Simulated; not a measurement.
# Na_Mg (+1) in a 72-atom cell of MgF2 (P4_2/mnm)

One charge state (+1) of a substitutional impurity in MgF2 (P4_2/mnm), run in a cell of 72 host atoms with 1 Mg taken out and 1 Na put in.

Method: plane-wave PAW DFT, PBEsol; relaxation and single points of a defect supercell at fixed charge in a uniform background.

## (1) Set-up

The cell holds 72 atoms: 23 Mg, 48 F and 1 Na. Its edges and angles: a = 9.279 Å, b = 9.279 Å, c = 9.191 Å, α = 90.0°, β = 90.0°, γ = 90.0°. It derives from MgF2 (space group P4_2/mnm). Nearest the centre at fractional (0.500, 0.500, 0.667): Na68 at 0.00 Å, F15 at 1.99 Å, F71 at 1.99 Å, F28 at 2.00 Å, F54 at 2.00 Å, F34 at 2.00 Å, F48 at 2.00 Å, Mg62 at 3.06 Å. The cell carries charge +1.

As a file:

```xyz
72
Lattice="9.2787 0.0000 0.0000 0.0000 9.2787 0.0000 0.0000 0.0000 9.1909" Properties=species:S:1:pos:R:3 pbc="T T T"
Mg    2.3197    2.3197    1.5318
Mg    0.0000    0.0000    0.0000
F     3.2315    3.2315    0.0000
F     3.7276    0.9118    1.5318
F     1.4079    1.4079    0.0000
F     0.9118    3.7276    1.5318
Mg    2.3197    2.3197    4.5955
Mg    0.0000    0.0000    3.0636
F     3.2315    3.2315    3.0636
F     3.7276    0.9118    4.5955
F     1.4079    1.4079    3.0636
F     0.9118    3.7276    4.5955
Mg    2.3197    2.3197    7.6591
Mg    0.0000    0.0000    6.1273
F     3.2315    3.2315    6.1273
F     3.7276    0.9118    7.6591
F     1.4079    1.4079    6.1273
F     0.9118    3.7276    7.6591
Mg    2.3197    6.9591    1.5318
Mg    0.0000    4.6394    0.0000
F     3.2315    7.8709    0.0000
F     3.7276    5.5512    1.5318
F     1.4079    6.0472    0.0000
F     0.9118    8.3669    1.5318
Mg    2.3197    6.9591    4.5955
Mg    0.0000    4.6394    3.0636
F     3.2315    7.8709    3.0636
F     3.7276    5.5512    4.5955
F     1.4079    6.0472    3.0636
F     0.9118    8.3669    4.5955
Mg    2.3197    6.9591    7.6591
Mg    0.0000    4.6394    6.1273
F     3.2315    7.8709    6.1273
F     3.7276    5.5512    7.6591
F     1.4079    6.0472    6.1273
F     0.9118    8.3669    7.6591
Mg    6.9591    2.3197    1.5318
Mg    4.6394    0.0000    0.0000
F     7.8709    3.2315    0.0000
F     8.3669    0.9118    1.5318
F     6.0472    1.4079    0.0000
F     5.5512    3.7276    1.5318
Mg    6.9591    2.3197    4.5955
Mg    4.6394    0.0000    3.0636
F     7.8709    3.2315    3.0636
F     8.3669    0.9118    4.5955
F     6.0472    1.4079    3.0636
F     5.5512    3.7276    4.5955
Mg    6.9591    2.3197    7.6591
Mg    4.6394    0.0000    6.1273
F     7.8709    3.2315    6.1273
F     8.3669    0.9118    7.6591
F     6.0472    1.4079    6.1273
F     5.5512    3.7276    7.6591
Mg    6.9591    6.9591    1.5318
Mg    4.6394    4.6394    0.0000
F     7.8709    7.8709    0.0000
F     8.3669    5.5512    1.5318
F     6.0472    6.0472    0.0000
F     5.5512    8.3669    1.5318
Mg    6.9591    6.9591    4.5955
Mg    4.6394    4.6394    3.0636
F     7.8709    7.8709    3.0636
F     8.3669    5.5512    4.5955
F     6.0472    6.0472    3.0636
F     5.5512    8.3669    4.5955
Mg    6.9591    6.9591    7.6591
Na    4.6394    4.6394    6.1273
F     7.8709    7.8709    6.1273
F     8.3669    5.5512    7.6591
F     6.0472    6.0472    6.1273
F     5.5512    8.3669    7.6591
```

Screening for the image-charge correction: ε∞ = (2.03, 2.03, 2.06), ε0 = (5.73, 5.73, 4.84), from a response run on this crystal (DFPT, PBEsol) at that run's own cell.

The cell's shortest repeat is 9.2 Å.

## (2) Relaxing the atoms, PBEsol

Random displacements of about 0.05 Å break the site symmetry at the start, so that the relaxation can reach a distorted minimum if there is one. Forces are taken at one point at (¼, ¼, ¼). The cell holds 1 electron fewer than the neutral one, with a uniform background that keeps it neutral on the whole.

Contents of qp1.relax/input.yaml:

```yaml
crystal:
  lattice:
    - [4.63936861, 0.0, 0.0]
    - [0.0, 4.63936861, 0.0]
    - [0.0, 0.0, 3.06364118]
  atoms:
    - { symbol: Mg, position: [0.5, 0.5, 0.5] }
    - { symbol: Mg, position: [0.0, 0.0, 0.0] }
    - { symbol: F, position: [0.69653738, 0.69653738, 0.0] }
    - { symbol: F, position: [0.80346262, 0.19653738, 0.5] }
    - { symbol: F, position: [0.30346262, 0.30346262, 0.0] }
    - { symbol: F, position: [0.19653738, 0.80346262, 0.5] }
  supercell: [2, 2, 3]
  defects: [{ substitution: { at: 67, symbol: Na } }]
total_charge: 1
basis:
  ecutwfc: 420
  xc_grid: 2
hamiltonian:
  xc: pbesol
  pseudopotentials: { kind: paw, paw: { folder: soft_1 }, xc_functional: pbe }
kpoints:
  mp_grid: { grid: [1, 1, 1], shift: [0.25, 0.25, 0.25] }
scf:
  occupations: { method: fixed }
  max_iter: 100
output:
  forces: true
  charged_corrections: { epsilon: [2.03, 2.03, 2.06], static_epsilon: [5.73, 5.73, 4.84] }
relax:
  f_tol: 0.02
  max_steps: 80
  random_displacement: { amplitude: 0.05, seed: 2032 }
checkpoint:
  write: "../qp1.relax.run"
  compress: false
  write_wavefunctions: true
  write_every: 100000
```

Started as:

```sh
dft run input.yaml --threads 4 --pin off --max-ram 15073MiB --backend cpu --events-out ev --progress --plain --runs-dir out
```

Numbers of over 12 decimals in the logs are rounded to 6 here.

Output:

```text
[... repeated set-up lines and file paths are left out, and long positions are rounded to six places ...]
Engine: dft, aarch64-unknown-linux-gnu
Pseudopotentials: kind: paw
Pseudopotential: Mg, paw, valence charge 10, recommended cutoff 420 eV (normal), soft_1/Mg.paw
Pseudopotential: F, paw, valence charge 7, recommended cutoff 420 eV (normal), soft_1/F.paw
Pseudopotential: Na, paw, valence charge 9, recommended cutoff 420 eV (normal), soft_1/Na.paw
Functional definition: PBEsol
  exchange = pbesol_x
  correlation = pbesol_c
Crystal: 72 atoms, lattice volume = 791.292 Å³
Basis set: ecut = 420 eV, 15483 PW (Γ), exchange–correlation on 128×128×128 points (8 copies of the dense FFT grid, shifted against one another)
Bands: 359, of which v1, the nominal top of the filled ones, is band 287 counted from 1 (286 counted from 0)
Symmetry: 1 space group operations
k-points: 1
Non-local potential: Mg, projectors of the file, l = 0: 3, l = 1: 2, l = 2: 1
Non-local potential: F, projectors of the file, l = 0: 2, l = 1: 2, l = 2: 1
Non-local potential: Na, projectors of the file, l = 0: 3, l = 1: 2, l = 2: 1
PAW form: soft (Blöchl's): semilocal exchange-correlation on the pseudo side does not see the compensation charge
PAW frozen core: Mg, regenerated for the run's functional, and the local potential with it (the file was generated under x = pbe(κ = 0.804, μ = 0.219515), c = pbe(β = 0.066725))
PAW frozen core: F, regenerated for the run's functional, and the local potential with it (the file was generated under x = pbe(κ = 0.804, μ = 0.219515), c = pbe(β = 0.066725))
PAW frozen core: Na, regenerated for the run's functional, and the local potential with it (the file was generated under x = pbe(κ = 0.804, μ = 0.219515), c = pbe(β = 0.066725))
PAW one-centre angular grid: Mg, 110 points (default); XC on 64 Gauss nodes
PAW one-centre angular grid: F, 110 points (default); XC on 64 Gauss nodes
PAW one-centre angular grid: Na, 110 points (default); XC on 64 Gauss nodes
Initial density: superposition of atomic densities (chi_scale 0.1, normalization cell, long waves kept (reshape's long-wave potential 0.08 eV rms))
Initial wavefunctions: pseudopotential atomic-orbital guess
Functional: x = pbesol(κ = 0.804, μ = 0.123457), c = pbesol(β = 0.046)
SCF iter   1: F=—  HF=-84017.796590 eV  |F-HF|=—  |Δ(HF+E_count)|=         —  Δρ=1.20e-1  dr2=8.02e1  ethr=3.10e-3  ⟨swp⟩=4.0  Hψ=1060  notcnv=0  defer=70
preconditioner: auto → Resta (q_TF=auto, 2.586 Å⁻¹)  ε∞=3.0  [insulator: Δε(μ)=0.164 eV  Ē_g=18.313 eV  n_scr=250 (ndim 8)  ℏωp=25.8 eV  f_vac=0.004  ε∞_Penn≈3.0]
SCF iter   2: F=—  HF=-83994.453968 eV  |F-HF|=—  |Δ(HF+E_count)|=    2.33e1  Δρ=6.09e-2  dr2=2.61e1  ethr=3.10e-3  ⟨swp⟩=3.0  Hψ=653  notcnv=0  defer=70
SCF iter   3: F=—  HF=-83992.593990 eV  |F-HF|=—  |Δ(HF+E_count)|=    1.86e0  Δρ=4.64e-2  dr2=1.66e1  ethr=3.10e-3  ⟨swp⟩=3.0  Hψ=495  notcnv=0  defer=67
SCF iter   4: F=—  HF=-83989.744662 eV  |F-HF|=—  |Δ(HF+E_count)|=    2.85e0  Δρ=2.76e-2  dr2=5.71e0  ethr=2.89e-3  ⟨swp⟩=2.0  Hψ=580  notcnv=0  defer=67
SCF iter   5: F=—  HF=-83989.877393 eV  |F-HF|=—  |Δ(HF+E_count)|=   1.33e-1  Δρ=4.97e-2  dr2=1.81e1  ethr=9.95e-4  ⟨swp⟩=3.0  Hψ=580  notcnv=0  defer=70  recentre
SCF iter   6: F=—  HF=-83989.400129 eV  |F-HF|=—  |Δ(HF+E_count)|=   4.77e-1  Δρ=1.93e-2  dr2=3.10e0  ethr=9.95e-4  ⟨swp⟩=3.0  Hψ=489  notcnv=0  defer=70
SCF iter   7: F=—  HF=-83989.104335 eV  |F-HF|=—  |Δ(HF+E_count)|=   2.96e-1  Δρ=1.45e-2  dr2=1.96e0  ethr=5.40e-4  ⟨swp⟩=2.0  Hψ=294  notcnv=0  defer=70
SCF iter   8: F=—  HF=-83989.036841 eV  |F-HF|=—  |Δ(HF+E_count)|=   6.75e-2  Δρ=3.45e-2  dr2=9.93e0  ethr=3.42e-4  ⟨swp⟩=2.0  Hψ=387  notcnv=0  defer=70  recentre
SCF iter   9: F=—  HF=-83988.949088 eV  |F-HF|=—  |Δ(HF+E_count)|=   8.78e-2  Δρ=1.36e-2  dr2=1.54e0  ethr=3.42e-4  ⟨swp⟩=2.0  Hψ=320  notcnv=0  defer=70
SCF iter  10: F=—  HF=-83988.859438 eV  |F-HF|=—  |Δ(HF+E_count)|=   8.97e-2  Δρ=1.09e-2  dr2=9.50e-1  ethr=2.68e-4  ⟨swp⟩=2.0  Hψ=385  notcnv=0  defer=70
SCF iter  11: F=—  HF=-83988.820869 eV  |F-HF|=—  |Δ(HF+E_count)|=   3.86e-2  Δρ=7.45e-3  dr2=5.43e-1  ethr=1.66e-4  ⟨swp⟩=2.0  Hψ=294  notcnv=0  defer=70
SCF iter  12: F=—  HF=-83988.835934 eV  |F-HF|=—  |Δ(HF+E_count)|=   1.51e-2  Δρ=1.49e-2  dr2=1.83e0  ethr=9.45e-5  ⟨swp⟩=2.0  Hψ=295  notcnv=0  defer=70  recentre
SCF iter  13: F=—  HF=-83988.801483 eV  |F-HF|=—  |Δ(HF+E_count)|=   3.45e-2  Δρ=5.71e-3  dr2=3.01e-1  ethr=9.45e-5  ⟨swp⟩=2.0  Hψ=294  notcnv=0  defer=70
SCF iter  14: F=—  HF=-83988.784155 eV  |F-HF|=—  |Δ(HF+E_count)|=   1.73e-2  Δρ=2.92e-3  dr2=5.91e-2  ethr=5.24e-5  ⟨swp⟩=2.0  Hψ=294  notcnv=0  defer=70
SCF iter  15: F=—  HF=-83988.784849 eV  |F-HF|=—  |Δ(HF+E_count)|=   6.95e-4  Δρ=4.50e-3  dr2=1.60e-1  ethr=1.03e-5  ⟨swp⟩=2.0  Hψ=385  notcnv=0  defer=70  recentre
SCF iter  16: F=—  HF=-83988.787599 eV  |F-HF|=—  |Δ(HF+E_count)|=   2.75e-3  Δρ=3.82e-3  dr2=1.37e-1  ethr=1.03e-5  ⟨swp⟩=3.0  Hψ=443  notcnv=0  defer=70
SCF iter  17: F=—  HF=-83988.781544 eV  |F-HF|=—  |Δ(HF+E_count)|=   6.05e-3  Δρ=2.15e-3  dr2=4.24e-2  ethr=1.03e-5  ⟨swp⟩=2.0  Hψ=294  notcnv=0  defer=70
SCF iter  18: F=—  HF=-83988.780399 eV  |F-HF|=—  |Δ(HF+E_count)|=   1.15e-3  Δρ=1.39e-3  dr2=1.81e-2  ethr=7.39e-6  ⟨swp⟩=1.0  Hψ=292  notcnv=0  defer=69
SCF iter  19: F=—  HF=-83988.779688 eV  |F-HF|=—  |Δ(HF+E_count)|=   7.12e-4  Δρ=4.41e-4  dr2=1.59e-3  ethr=3.15e-6  ⟨swp⟩=1.0  Hψ=292  notcnv=0  defer=67
SCF iter  20: F=—  HF=-83988.781208 eV  |F-HF|=—  |Δ(HF+E_count)|=   1.52e-3  Δρ=2.28e-4  dr2=4.00e-4  ethr=2.77e-7  ⟨swp⟩=2.0  Hψ=302  notcnv=0  defer=67
SCF iter  21: F=—  HF=-83988.781203 eV  |F-HF|=—  |Δ(HF+E_count)|=   4.63e-6  Δρ=1.20e-4  dr2=7.09e-5  ethr=6.98e-8  ⟨swp⟩=1.0  Hψ=292  notcnv=0  defer=67
SCF iter  22: F=—  HF=-83988.781217 eV  |F-HF|=—  |Δ(HF+E_count)|=   1.37e-5  Δρ=1.51e-4  dr2=1.84e-4  ethr=1.23e-8  ⟨swp⟩=2.0  Hψ=441  notcnv=0  defer=67  recentre
SCF iter  23: F=—  HF=-83988.781214 eV  |F-HF|=—  |Δ(HF+E_count)|=   3.18e-6  Δρ=3.86e-5  dr2=1.04e-5  ethr=1.23e-8  ⟨swp⟩=2.0  Hψ=438  notcnv=0  defer=67
SCF iter  24: F=-83988.781212 eV  HF=-83988.781216 eV  |F-HF|=4.20e-6  |Δ(HF+E_count)|=   2.23e-6  Δρ=2.63e-5  dr2=5.93e-6  ethr=1.74e-9  ⟨swp⟩=3.0  Hψ=930  notcnv=0
SCF 1 converged in 24 iterations: F = -83988.781212 eV  dr2 = 5.93e-6
  greatest PAW one-centre occupation: 1.000 electrons in one spin orbital (limit 2), on the Na atom at site 67 (counted from 0), in its partial waves of l = 1
relax step   1: F+E_penalty+E_count = -83988.78121185 eV  Δ(F+E_penalty+E_count) = +0.000e0 eV  max|allowed force component| = 1.679e0 eV/Å  Δτ_max = 0.0000 Å  (24 SCF iters, dr2 threshold 1.00e-5 eV, accepted)
[... the SCF cycles and remarks between the steps are left out from here to the last step ...]
relax step   2: F+E_penalty+E_count = -83989.58089293 eV  Δ(F+E_penalty+E_count) = -7.997e-1 eV  max|allowed force component| = 1.049e0 eV/Å  Δτ_max = 0.0673 Å  (13 SCF iters, dr2 threshold 1.00e-4 eV, accepted)
relax step   3: F+E_penalty+E_count = -83990.36614809 eV  Δ(F+E_penalty+E_count) = -7.853e-1 eV  max|allowed force component| = 9.165e-2 eV/Å  Δτ_max = 0.1706 Å  (15 SCF iters, dr2 threshold 6.88e-5 eV, accepted)
relax step   4: F+E_penalty+E_count = -83990.37026357 eV  Δ(F+E_penalty+E_count) = -4.115e-3 eV  max|allowed force component| = 7.057e-3 eV/Å  Δτ_max = 0.0155 Å  (13 SCF iters, dr2 threshold 5.25e-7 eV, accepted)
iter 1 solved again at ethr=8.65e-11 eV; its pass at ethr=3.10e-3 eV (dr2=4.96e-7 eV) is discarded
SCF iter   1: F=—  HF=-83990.370211 eV  |F-HF|=—  |Δ(HF+E_count)|=         —  Δρ=9.35e-6  dr2=4.96e-7  ethr=8.65e-11  ⟨swp⟩=1.0  Hψ=872  notcnv=0  defer=67
SCF iter   2: F=—  HF=-83990.370264 eV  |F-HF|=—  |Δ(HF+E_count)|=   5.27e-5  Δρ=2.84e-5  dr2=7.39e-6  ethr=8.63e-11  ⟨swp⟩=2.0  Hψ=579  notcnv=0  defer=67
SCF iter   3: F=—  HF=-83990.370264 eV  |F-HF|=—  |Δ(HF+E_count)|=   2.50e-7  Δρ=1.43e-5  dr2=1.82e-6  ethr=8.63e-11  ⟨swp⟩=2.0  Hψ=444  notcnv=0  defer=67
SCF iter   4: F=—  HF=-83990.370264 eV  |F-HF|=—  |Δ(HF+E_count)|=   1.87e-8  Δρ=1.14e-5  dr2=1.09e-6  ethr=8.63e-11  ⟨swp⟩=2.0  Hψ=443  notcnv=0  defer=67
SCF iter   5: F=-83990.370264 eV  HF=-83990.370264 eV  |F-HF|=4.82e-8  |Δ(HF+E_count)|=   4.80e-8  Δρ=2.83e-6  dr2=6.90e-8  ethr=1.74e-11  ⟨swp⟩=3.0  Hψ=933  notcnv=0
SCF 5 converged in 5 iterations: F = -83990.370264 eV  dr2 = 6.90e-8
relax step   5: F+E_penalty+E_count = -83990.37026380 eV  Δ(F+E_penalty+E_count) = -2.277e-7 eV  max|allowed force component| = 7.067e-3 eV/Å  Δτ_max = 0.0000 Å  (5 SCF iters, accepted)
NSCF: frozen V_eff on 1 k-points
the band table was solved once a step of the walk had ended and its energy, with any forces and stress, was formed, with the checks that follow a solve (1506 applications of the Hamiltonian). They found nothing against the state; [...]
SCF converged after 5 iterations
Free energy (F): -83990.370264 eV
Harris-Foulkes:  -83990.370264 eV  (|F-HF|=4.82e-8)
Internal energy: -83990.370264 eV  (E = F + TS)
E sigma→0 (E₀):  -83990.370264 eV
Fermi energy:    1.821075 eV
--- Per-component energies (eV) ---
  E_band       = -9782.950484
  E_kinetic    = 11272.967730
  E_local      = -66184.075786  (includes V_loc(G=0)·N_el)
  E_nonlocal   = 8971.850368
  E_hartree    = 23138.372656
  E_xc         = -4306.173442
  E_vxc        = -5561.635460  (∫ρ·V_xc dr)
  E_paw        = -16462.691448  (= ΣΔE_a)
  E_vpaw       = -4558.831567  (= ΣTr[D̂ρ^β])
  E_aug_tail   = 0.029531  (compensation charges beyond the density's cutoff)
  E_ewald      = -40424.095648
  E_core_change = 3.445775  (= ΣΔE_core)
  E_smearing   = -0.000000  (= −TS)
  E_closure    = 0.000000  (closes the sum)
  E_deformation_potential = 12.814892  (in the stress; not in F)
  Σ components = -83990.370264   (vs F -83990.370264, Δ=0.00e0)
--- Forces (eV/Å), atoms counted from 1 ---
  atom   1  Mg    -0.00007233     0.00232856     0.00031807
  atom   2  Mg     0.00169444    -0.00071325     0.00143834
  [... 12 atoms left out ...]
  atom  15  F     -0.00138827     0.00007457    -0.00155065
  [... 12 atoms left out ...]
  atom  28  F     -0.00529286    -0.00171965    -0.00119370
  [... 5 atoms left out ...]
  atom  34  F      0.00174132     0.00535654     0.00126567
  atom  35  F      0.00173621    -0.00186170    -0.00073779
  [... 12 atoms left out ...]
  atom  48  F     -0.00004465    -0.00670591    -0.00204995
  [... 5 atoms left out ...]
  atom  54  F      0.00706806     0.00014160     0.00261881
  [... 1 atom left out ...]
  atom  56  Mg    -0.00065179    -0.00041980     0.00115077
  [... 5 atoms left out ...]
  atom  62  Mg     0.00056030     0.00195108    -0.00224533
  [... 5 atoms left out ...]
  atom  68  Na     0.00083892    -0.00010731     0.00007476
  [... 2 atoms left out ...]
  atom  71  F      0.00262153     0.00251794     0.00199242
  [... 1 atom left out ...]
  max |Σ_I F_I| component: 1.04e-4 eV/Å
--- Charged-cell corrections in eV (Makov–Payne, q = +1.000 e, ε = [5.730, 5.730, 4.840]) ---
  F (periodic)     = -83990.370264  (uncorrected; the corrections below are reported, never added to it)
  E_corr1          = +0.406973  (monopole, q²α_M/2ε̄L, of the cell on which ε is isotropic)
  F Makov-Payne    = -83989.963291  (F + E_corr1; no measured alignment; for a localised charge, not one spread in a band: unchecked)
  no potential alignment in this run, which stands beside a crystal: run the host's input off dft write-host-input, and read the two finished runs by dft place-levels (neither reads a slab, a wire or a sheet, whose cell leaves a vacuum)
--- Band table (eV) ---
  k-point 0: bands = ["-68.3565", "-68.3564", "-68.3304", "-68.3298", [... 351 left out ...] "17.7718", "17.8021", "17.8358", "17.8996"]
--- Relaxed structure (5 steps of the walk, 5 accepted, 0 SCFs on fresh bases) ---
  F+E_penalty+E_count = -83990.37026380 eV   max|allowed force component| = 7.067e-3 eV/Å
  atoms:
    - { symbol: Mg, position: [0.249531, 0.250028, 0.166410] }
    - { symbol: Mg, position: [-2.595422819178388e-5, 0.000578, 3.7937864030536175e-6] }
    [... 12 atoms left out ...]
    - { symbol: F, position: [0.338388, 0.338826, 0.666014] }
    [... 12 atoms left out ...]
    - { symbol: F, position: [0.395423, 0.606353, 0.480346] }
    [... 5 atoms left out ...]
    - { symbol: F, position: [0.394233, 0.605152, 0.852210] }
    - { symbol: F, position: [0.151582, 0.652466, 0.666234] }
    [... 12 atoms left out ...]
    - { symbol: F, position: [0.605679, 0.396028, 0.480468] }
    [... 5 atoms left out ...]
    - { symbol: F, position: [0.604473, 0.394819, 0.852058] }
    [... 1 atom left out ...]
    - { symbol: Mg, position: [0.500080, 0.500595, 0.000932] }
    [... 5 atoms left out ...]
    - { symbol: Mg, position: [0.499920, 0.500460, 0.331613] }
    [... 5 atoms left out ...]
    - { symbol: Na, position: [0.499833, 0.500619, 0.666271] }
    [... 2 atoms left out ...]
    - { symbol: F, position: [0.661595, 0.662126, 0.666570] }
    [... 1 atom left out ...]
```

Wall time 99 s (4 threads of Arm Neoverse V1, shared host); peak memory 1.8 GiB; 6.2 min of CPU time.

The steps of the relaxation:

| step | energy less that of the first step (eV) | largest force component (eV/Å) |
| --- | --- | --- |
| 1 | 0.0000 | 1.6794 |
| 2 | -0.7997 | 1.0489 |
| 3 | -1.5849 | 0.0916 |
| 4 | -1.5891 | 0.0071 |
| 5 | -1.5891 | 0.0071 |

The atoms that moved most (Å, from the sites as typed, ahead of the random displacement, the mean shift of all atoms taken out):

| atom | dx | dy | dz | length |
| --- | --- | --- | --- | --- |
| F28 | -0.058 | 0.070 | -0.177 | 0.199 |
| F34 | -0.069 | 0.059 | 0.177 | 0.199 |
| F48 | 0.069 | -0.058 | -0.176 | 0.198 |
| F54 | 0.058 | -0.069 | 0.176 | 0.197 |
| F15 | -0.092 | -0.093 | -0.002 | 0.130 |
| F71 | 0.092 | 0.091 | 0.003 | 0.129 |
| F21 | -0.027 | 0.041 | 0.014 | 0.051 |
| F47 | 0.027 | -0.040 | -0.013 | 0.050 |

The largest force component ends at 0.0071 eV/Å, within the tolerance of 0.02 eV/Å. The energy fell by 1.59 eV, counted from the randomly displaced start.

Neighbours of Na68 at the end:

| atom | distance (Å) |
| --- | --- |
| F15 | 2.121 |
| F71 | 2.121 |
| F28 | 2.196 |
| F34 | 2.196 |
| F54 | 2.196 |
| F48 | 2.196 |
| Mg62 | 3.076 |
| Mg56 | 3.076 |

(Continued in part 2 of 2.)

[Logs are printed without paths, hosts, clocks, repeated set-up lines and the standing remarks that a program may print on its own settings, such as how far it seeks lower states.]

[Hosts, paths, dates, database ids (printed as entryN), source tags and the programs' standing remarks are cut or masked in the printed files.]

[A defect's name tells the site on which it was built; relaxed atoms can leave that site.]

[For some hosts the program warned that the k-mesh of the response run may be too coarse for force constants and the static dielectric constant; such warnings are not shown here.]
